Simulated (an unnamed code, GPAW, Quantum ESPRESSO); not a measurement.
**Bands by layer and vacuum level of monolayer T-PbI2**

Wanted: the bands by layer, the work function or ionisation potential, and valence spectra of monolayer T-PbI2. Spin–orbit coupling is left out of the bands unless a step names it.

Method: DFT, LDA, plane-wave PAW, default files, scalar-relativistic, in the first sound run; inputs show where later runs differ, in the unnamed code, Quantum ESPRESSO 7.5 and GPAW 26.7.0.

## (1) The starting structure

Symmetry: P6_3mc, No. 186, hexagonal system. The conventional cell has a = 4.632 Å, b = 4.632 Å, c = 29.219 Å, α = 90.00°, β = 90.00°, γ = 120.00°. Pb has 6 I at 3.26 Å nearest. Nearest to Pb lie 6 I at 3.26 Å. I has 3 Pb at 3.26 Å nearest. Nearest to I lie 3 Pb at 3.26 Å. Nearest to I lie 3 Pb at 3.26 Å. Farther neighbours and most contacts between anions are not listed.

## (2) The crystal that the slab is cut from

The crystal itself, as given and without relaxation, is the reference for what the surface changes.

input.yaml reads:

```yaml
crystal:
  lattice:
    - [4.6316955482, 0.0, 0.0]
    - [-2.3158477741, 4.0111660074, 0.0]
    - [0.0, 0.0, 29.218846]
  atoms:
    - { symbol: Pb, position: [0.6666666667, 0.3333333333, 0.50021575] }
    - { symbol: Pb, position: [0.6666666667, 0.3333333333, 0.24981199] }
    - { symbol: Pb, position: [0.3333333333, 0.6666666667, 0.00021575] }
    - { symbol: Pb, position: [0.3333333333, 0.6666666667, 0.74981199] }
    - { symbol: I, position: [0.0, 0.0, 0.56388922] }
    - { symbol: I, position: [0.3333333333, 0.6666666667, 0.43644175] }
    - { symbol: I, position: [0.0, 0.0, 0.31345658] }
    - { symbol: I, position: [0.6666666667, 0.3333333333, 0.68618371] }
    - { symbol: I, position: [0.6666666667, 0.3333333333, 0.93644175] }
    - { symbol: I, position: [0.0, 0.0, 0.06388922] }
    - { symbol: I, position: [0.0, 0.0, 0.81345658] }
    - { symbol: I, position: [0.3333333333, 0.6666666667, 0.18618371] }
kpoints:
  mp_grid: { grid: [6, 6, 1] }
scf:
  occupations: { method: fermi_dirac, width: 0.02 }
  n_extra_bands: 27
hamiltonian:
  xc: lda
  pseudopotentials: { kind: paw }
output:
  forces: true
  stress: true
  efg: { contact_densities: true }
  dos:
    projected: true
    de: 0.05
    e_range: [-30, 12]
    nscf_kmesh: { grid: [12, 12, 2] }
```

The run is started by

```console
> dft run input.yaml --threads 8 --pin off --max-ram 14336MiB --backend cpu --events-out ev --progress --plain --runs-dir out
```

Numbers of over 12 decimals in the logs are rounded to 6 here.

Output:

```text
scf.n_extra_bands = 27 over 96 filled bands (N_el = 192.0): the run solves 123 bands
I, Pb: output.efg is read without spin–orbit coupling, which moves field gradients at and beside such atoms by some per cent and up to a factor of two; PAW files take it under magnetization.noncollinear and magnetization.spin_orbit
Engine: dft, x86_64-unknown-linux-gnu
Pseudopotentials: kind: paw
Pseudopotential: Pb, paw, valence charge 14, recommended cutoff 420 eV (normal), Pb.paw
Pseudopotential: I, paw, valence charge 17, recommended cutoff 420 eV (normal), I.paw
Functional definition: SPW92
  exchange = slater_x
  correlation = pw_c
Crystal: 12 atoms, lattice volume = 542.842 Å³
Basis set: ecut = 420 eV, 10663 PW (Γ)
Bands: 123, of which v1, the nominal top of the filled ones, is band 96 counted from 1 (95 counted from 0)
Symmetry: 12 space group operations
Space group: P63mc (ITA 186), of the structure as read, at distance tolerance 8.2e-5 Å
k-points: 7 of 36
Non-local potential: Pb, projectors of the file, l = 0: 2, l = 1: 2, l = 2: 2, l = 3: 2
Non-local potential: I, projectors of the file, l = 0: 2, l = 1: 2, l = 2: 2, l = 3: 2
PAW form: soft (Blöchl's): semilocal exchange-correlation on the pseudo side does not see the compensation charge
PAW frozen core: Pb, regenerated for the run's functional, and the local potential with it (the file was generated under x = pbe(κ = 0.804, μ = 0.219515), c = pbe(β = 0.066725))
PAW frozen core: I, regenerated for the run's functional, and the local potential with it (the file was generated under x = pbe(κ = 0.804, μ = 0.219515), c = pbe(β = 0.066725))
PAW one-centre angular grid: Pb, 590 points (default); XC on 64 Gauss nodes
PAW one-centre angular grid: I, 590 points (default); XC on 64 Gauss nodes
Initial density: superposition of atomic densities (neutral atoms: chi_scale 0, normalization atom), corrected by the library's trained network
Initial wavefunctions: pseudopotential atomic-orbital guess
Functional: x = slater, c = lda
SCF iter   1: F=—  HF=-105262.945403 eV  |F-HF|=—  |Δ(HF+E_count)|=         —  Δρ=3.83e-3  dr2=7.12e-2  ethr=1.77e-3  ⟨swp⟩=7.7  Hψ=3818  notcnv=0  defer=41
preconditioner: auto → Resta (q_TF=auto, 2.294 Å⁻¹)  ε∞=2.5  [insulator: Δε(μ)=2.148 eV  Ē_g=13.990 eV  σ=0.020 eV  W_gap=1.00  n_scr=110 (ndim 8)  ℏωp=16.9 eV  f_vac=0.167  D(μ)=0.00/eV (n_scr^D=0)  ε∞_Penn≈2.5]
SCF iter   2: F=—  HF=-105262.919898 eV  |F-HF|=—  |Δ(HF+E_count)|=   2.55e-2  Δρ=2.14e-3  dr2=1.28e-2  ethr=3.71e-5  ⟨swp⟩=3.1  Hψ=1442  notcnv=0  defer=151
SCF iter   3: F=—  HF=-105262.918612 eV  |F-HF|=—  |Δ(HF+E_count)|=   1.29e-3  Δρ=4.60e-4  dr2=4.15e-3  ethr=6.69e-6  ⟨swp⟩=2.0  Hψ=1140  notcnv=0  defer=151
SCF iter   4: F=—  HF=-105262.918277 eV  |F-HF|=—  |Δ(HF+E_count)|=   3.35e-4  Δρ=2.32e-4  dr2=1.51e-3  ethr=2.16e-6  ⟨swp⟩=2.0  Hψ=876  notcnv=0  defer=151
SCF iter   5: F=—  HF=-105262.918132 eV  |F-HF|=—  |Δ(HF+E_count)|=   1.44e-4  Δρ=8.71e-5  dr2=5.35e-5  ethr=7.88e-7  ⟨swp⟩=2.0  Hψ=830  notcnv=0  defer=151
SCF iter   6: F=—  HF=-105262.918182 eV  |F-HF|=—  |Δ(HF+E_count)|=   4.92e-5  Δρ=2.65e-5  dr2=5.28e-6  ethr=2.79e-8  ⟨swp⟩=2.0  Hψ=904  notcnv=0  defer=151
SCF iter   7: F=—  HF=-105262.918185 eV  |F-HF|=—  |Δ(HF+E_count)|=   3.33e-6  Δρ=7.33e-6  dr2=4.73e-7  ethr=2.75e-9  ⟨swp⟩=2.9  Hψ=1310  notcnv=0  defer=151
SCF iter   8: F=-105262.918185 eV  HF=-105262.918185 eV  |F-HF|=1.84e-8  |Δ(HF+E_count)|=   2.60e-7  Δρ=1.48e-6  dr2=2.45e-8  ethr=5.21e-11  ⟨swp⟩=16.4  Hψ=5441  notcnv=0
SCF 1 converged in 8 iterations: F = -105262.918185 eV  dr2 = 2.45e-8
  greatest PAW one-centre occupation: 1.000 electrons in one spin orbital (limit 2), on the I atom at site 11 (counted from 0), in its partial waves of l = 2
NSCF: frozen V_eff on 38 k-points
SCF converged after 8 iterations
Free energy (F): -105262.918185 eV
Harris-Foulkes:  -105262.918185 eV  (|F-HF|=1.84e-8)
Internal energy: -105262.918185 eV  (E = F + TS)
E sigma→0 (E₀):  -105262.918185 eV
Fermi energy:    4.881262 eV
--- Per-component energies (eV) ---
  E_band       = -3695.711652
  E_kinetic    = 2659.855116
  E_local      = -23284.345124  (includes V_loc(G=0)·N_el)
  E_nonlocal   = 727.883341
  E_hartree    = 11220.106607
  E_xc         = -1892.224823
  E_vxc        = -1558.985727  (∫ρ·V_xc dr)
  E_paw        = -77676.053756  (= ΣΔE_a)
  E_vpaw       = -4680.338227  (= ΣTr[D̂ρ^β])
  E_aug_tail   = 0.000637  (compensation charges beyond the density's cutoff)
  E_ewald      = -17024.079050
  E_core_change = 5.938866  (= ΣΔE_core)
  E_smearing   = -0.000000  (= −TS)
  E_closure    = 0.000000  (closes the sum)
  Σ components = -105262.918185   (vs F -105262.918185, Δ=0.00e0)
--- Forces (eV/Å), atoms counted from 1 ---
  atom   1  Pb    -0.00000000    -0.00000000    -0.00493234
  atom   2  Pb     0.00000000     0.00000000     0.00089692
  atom   3  Pb    -0.00000000     0.00000000    -0.00493234
  atom   4  Pb    -0.00000000    -0.00000000     0.00089692
  atom   5  I     -0.00000000     0.00000000    -0.23556678
  atom   6  I      0.00000000    -0.00000000     0.23852659
  atom   7  I     -0.00000000     0.00000000    -0.22830277
  atom   8  I      0.00000000     0.00000000     0.22937147
  atom   9  I      0.00000000     0.00000000     0.23852659
  atom  10  I     -0.00000000    -0.00000000    -0.23556678
  atom  11  I     -0.00000000    -0.00000000    -0.22830277
  atom  12  I      0.00000000    -0.00000000     0.22937147
  max |Σ_I F_I| component: 1.38e-5 eV/Å
--- Stress (GPa, compression-positive) ---
       -2.018137       0.000000      -0.000000
        0.000000      -2.018137      -0.000000
       -0.000000      -0.000000      -1.897723
  P = ⅓ Tr σ = -1.9780 GPa (-19.780 kbar)
--- PAW observables at the nuclei: V_zz in 10²¹ V/m², potentials from the cell's mean, atoms counted from 1 ---
  atom   1  Pb V_zz =    +1.817050   η = 0.0000   by run symmetry: allowed
            electrostatic potential = -17473.385266 V   contact ρ = 16469365.621480 e/Å³
  atom   2  Pb V_zz =    +1.837096   η = 0.0000   by run symmetry: allowed
            electrostatic potential = -17473.387359 V   contact ρ = 16469365.791880 e/Å³
  atom   3  Pb V_zz =    +1.817050   η = 0.0000   by run symmetry: allowed
            electrostatic potential = -17473.385266 V   contact ρ = 16469365.621480 e/Å³
  atom   4  Pb V_zz =    +1.837096   η = 0.0000   by run symmetry: allowed
            electrostatic potential = -17473.387359 V   contact ρ = 16469365.791880 e/Å³
  atom   5  I  V_zz =    -0.151345   η = 0.0000   by run symmetry: allowed
            electrostatic potential = -8886.424690 V   contact ρ = 1597663.843997 e/Å³
  atom   6  I  V_zz =    -0.133925   η = 0.0000   by run symmetry: allowed
            electrostatic potential = -8886.429135 V   contact ρ = 1597663.753615 e/Å³
  atom   7  I  V_zz =    -0.280928   η = 0.0000   by run symmetry: allowed
            electrostatic potential = -8886.425690 V   contact ρ = 1597663.743779 e/Å³
  atom   8  I  V_zz =    -0.219127   η = 0.0000   by run symmetry: allowed
            electrostatic potential = -8886.423273 V   contact ρ = 1597663.727680 e/Å³
  atom   9  I  V_zz =    -0.133925   η = 0.0000   by run symmetry: allowed
            electrostatic potential = -8886.429135 V   contact ρ = 1597663.753615 e/Å³
  atom  10  I  V_zz =    -0.151345   η = 0.0000   by run symmetry: allowed
            electrostatic potential = -8886.424690 V   contact ρ = 1597663.843997 e/Å³
  atom  11  I  V_zz =    -0.280928   η = 0.0000   by run symmetry: allowed
            electrostatic potential = -8886.425690 V   contact ρ = 1597663.743779 e/Å³
  atom  12  I  V_zz =    -0.219127   η = 0.0000   by run symmetry: allowed
            electrostatic potential = -8886.423273 V   contact ρ = 1597663.727680 e/Å³
--- Band table (eV; the first three rows and the last of 7) ---
  k-point 0: bands = [... 92 lower, 3.2322, 3.5537, 3.5717, 3.7775, 5.9608, 6.0618, 6.0725, 6.1748, ... 23 higher]
  k-point 1: bands = [... 92 lower, 3.6164, 3.6702, 3.6974, 3.7542, 6.4398, 6.5618, 6.5841, 6.7097, ... 23 higher]
  k-point 2: bands = [... 92 lower, 3.2362, 3.4022, 3.4570, 3.5347, 6.5777, 6.8006, 6.8061, 7.0324, ... 23 higher]
  k-point 6: bands = [... 92 lower, 3.4881, 3.4881, 3.6891, 3.6891, 7.2345, 7.3815, 7.3815, 7.5844, ... 23 higher]
```

Elapsed: 49 s, on 8 threads of AMD EPYC 7B13 (Zen 3), shared host; peak memory 4.1 GiB.

Numbers from this step:

* free energy: -105262.9182 eV
* Fermi energy: 4.881 eV
* symmetry operations: 12
* pressure: -1.978 GPa
* gap on the k-mesh: 2.183 eV
* zero of energy: valence-band maximum
* share of occupied states in no projected shell: 0.0028 of the occupied states in the window

Simulated valence spectra by photon energy, shown to 13 eV, since a deeper line would dwarf them at some energies; the 100 % can be that line's tail at the edge; this run's widths, added to any smearing of the DOS itself: Gaussian 0.2 eV, Lorentzian 0.05 eV. Intensity against binding energy, zero at the valence-band maximum; values in % of the maximum within 13 eV:

| binding energy (eV) | 21.2 eV | 100 eV | 1486.7 eV | 5950 eV | 8047.8 eV |
| --- | --- | --- | --- | --- | --- |
| -1.0 | 0.360 | 0.235 | 0.264 | 0.195 | 0.173 |
| -0.5 | 0.839 | 0.514 | 0.598 | 0.444 | 0.395 |
| 0.0 | 25.1 | 14.6 | 17.8 | 13.4 | 12.1 |
| 0.5 | 64.6 | 37.1 | 44.3 | 32.1 | 28.3 |
| 1.0 | 73.4 | 42.0 | 49.6 | 36.0 | 31.6 |
| 1.5 | 46.0 | 26.1 | 30.4 | 22.8 | 20.3 |
| 2.0 | 48.6 | 27.8 | 31.9 | 24.4 | 21.8 |
| 2.5 | 33.9 | 19.4 | 22.0 | 17.1 | 15.4 |
| 3.0 | 3.85 | 2.25 | 2.52 | 1.97 | 1.78 |
| 3.5 | 0.431 | 0.302 | 0.320 | 0.244 | 0.219 |
| 4.0 | 0.229 | 0.193 | 0.193 | 0.147 | 0.133 |
| 4.5 | 0.153 | 0.156 | 0.149 | 0.115 | 0.105 |
| 5.0 | 0.116 | 0.145 | 0.134 | 0.107 | 0.0988 |
| 5.5 | 0.101 | 0.152 | 0.141 | 0.119 | 0.113 |
| 6.0 | 0.114 | 0.191 | 0.188 | 0.176 | 0.172 |
| 6.5 | 0.361 | 0.561 | 0.668 | 0.723 | 0.736 |
| 7.0 | 8.91 | 12.0 | 15.9 | 18.2 | 18.9 |
| 7.5 | 2.30 | 2.77 | 3.73 | 4.31 | 4.46 |
| 8.0 | 0.126 | 0.283 | 0.278 | 0.272 | 0.270 |
| 8.5 | 0.0603 | 0.234 | 0.194 | 0.169 | 0.161 |
| 9.0 | 0.0400 | 0.252 | 0.196 | 0.162 | 0.152 |
| 9.5 | 0.0302 | 0.308 | 0.238 | 0.197 | 0.186 |
| 10.0 | 0.0243 | 0.436 | 0.350 | 0.302 | 0.288 |
| 10.5 | - | 0.855 | 0.751 | 0.694 | 0.678 |
| 11.0 | - | 17.3 | 17.2 | 17.0 | 17.0 |
| 11.5 | - | 38.7 | 39.4 | 39.8 | 39.9 |
| 12.0 | - | 3.10 | 2.99 | 2.93 | 2.91 |
| 12.5 | - | 0.930 | 0.657 | 0.513 | 0.471 |

Maxima picked by a test of local sharpness, so broad peaks and shoulders can be missing; peaks within 0.45 eV of a curve's cut are left out. Valence peaks, by row:

| photon energy (eV) | binding energy (eV) | height (% of the maximum within 13 eV) | main shell | its share (%) |
| --- | --- | --- | --- | --- |
| 21.2 | 7.231 | 16.39 | Pb 6s | 54.91 |
| 21.2 | 2.581 | 35.46 | I 5p | 81.74 |
| 21.2 | 1.781 | 61.18 | I 5p | 87.64 |
| 21.2 | 0.6809 | 100 | I 5p | 99.01 |
| 21.2 | 0.2309 | 59.31 | I 5p | 97.24 |
| 100 | 15.88 | 3178 | Pb 5d | 99.97 |
| 100 | 11.23 | 100 | I 5s | 92.81 |
| 100 | 7.231 | 19.68 | Pb 6s | 69.97 |
| 100 | 2.581 | 20.34 | I 5p | 79.04 |
| 100 | 1.781 | 34.85 | I 5p | 85.33 |
| 100 | 0.6809 | 57.27 | I 5p | 95.89 |
| 100 | 0.2309 | 34.5 | I 5p | 92.71 |
| 1487 | 15.88 | 1756 | Pb 5d | 99.93 |
| 1487 | 11.23 | 100 | I 5s | 95.22 |
| 1487 | 7.231 | 26.89 | Pb 6s | 74.97 |
| 1487 | 2.581 | 23.01 | I 5p | 84.27 |
| 1487 | 1.781 | 40.24 | I 5p | 89.13 |
| 1487 | 0.6809 | 67.99 | I 5p | 97.42 |
| 1487 | 0.2309 | 41.89 | I 5p | 92.09 |
| 5950 | 15.88 | 1014 | Pb 5d | 99.9 |
| 5950 | 11.23 | 100 | I 5s | 96.08 |
| 5950 | 7.231 | 31.22 | Pb 6s | 83.04 |
| 5950 | 2.581 | 17.94 | I 5p | 77 |
| 5950 | 1.781 | 30.54 | I 5p | 83.7 |
| 5950 | 0.6809 | 48.8 | I 5p | 96.73 |
| 5950 | 0.2309 | 31.63 | I 5p | 86.94 |
| 8048 | 15.88 | 801.1 | Pb 5d | 99.87 |
| 8048 | 11.23 | 100 | I 5s | 96.41 |
| 8048 | 7.231 | 32.36 | Pb 6s | 85.04 |
| 8048 | 2.581 | 16.16 | I 5p | 74.65 |
| 8048 | 1.781 | 27.26 | I 5p | 81.85 |
| 8048 | 0.6809 | 42.73 | I 5p | 96.42 |
| 8048 | 0.2309 | 28.35 | I 5p | 84.66 |

Recipe: projected DOS times atomic cross section and asymmetry factor (unpolarised light, 45° from the beam), occupied states only, Fermi edge at 300 K, a Lorentzian width of 0.05 eV growing by 0 eV per eV of binding energy, and a resolution of 0.2 eV. Curves are cut 10 eV under the photon energy, above any shell that the free atom's threshold puts out of reach, or at the lower edge of the window: 10.2 eV at 21.2 eV, 17.4 eV at 100 eV, 17.4 eV at 1486.7 eV, 17.4 eV at 5950 eV and 17.4 eV at 8047.8 eV. Matrix elements of the solid and inelastic losses aren't modelled, nor non-dipole terms, which matter above 3 keV.

Share of each shell in the spectrum's area (%), by photon energy:

| shell | 21.2 eV | 100 eV | 1486.7 eV | 5950 eV | 8047.8 eV |
| --- | --- | --- | --- | --- | --- |
| Pb 6s | 3.1 | 0.8 | 1.8 | 3.6 | 4.6 |
| Pb 6p | 6.5 | 0.7 | 0.9 | 1.6 | 1.9 |
| Pb 5d | 0.0 | 86.4 | 75.3 | 67.4 | 63.4 |
| I 5s | 0.0 | 4.2 | 6.8 | 10.7 | 12.8 |
| I 5p | 90.4 | 8.0 | 15.1 | 16.7 | 17.4 |

(Continued in part 2 of 8.)

[Logs are printed without paths, hosts, clocks, repeated set-up lines and the standing remarks that a program may print on its own settings, such as how far it seeks lower states.]

[Hosts, paths, dates, database ids (printed as entryN), source tags and the programs' standing remarks are cut or masked in the printed files.]

[Maps of the electrostatic potential energy from the unnamed code leave out the sawtooth potential of an applied field or a dipole correction, so their vacuum need not be flat; work functions include it.]
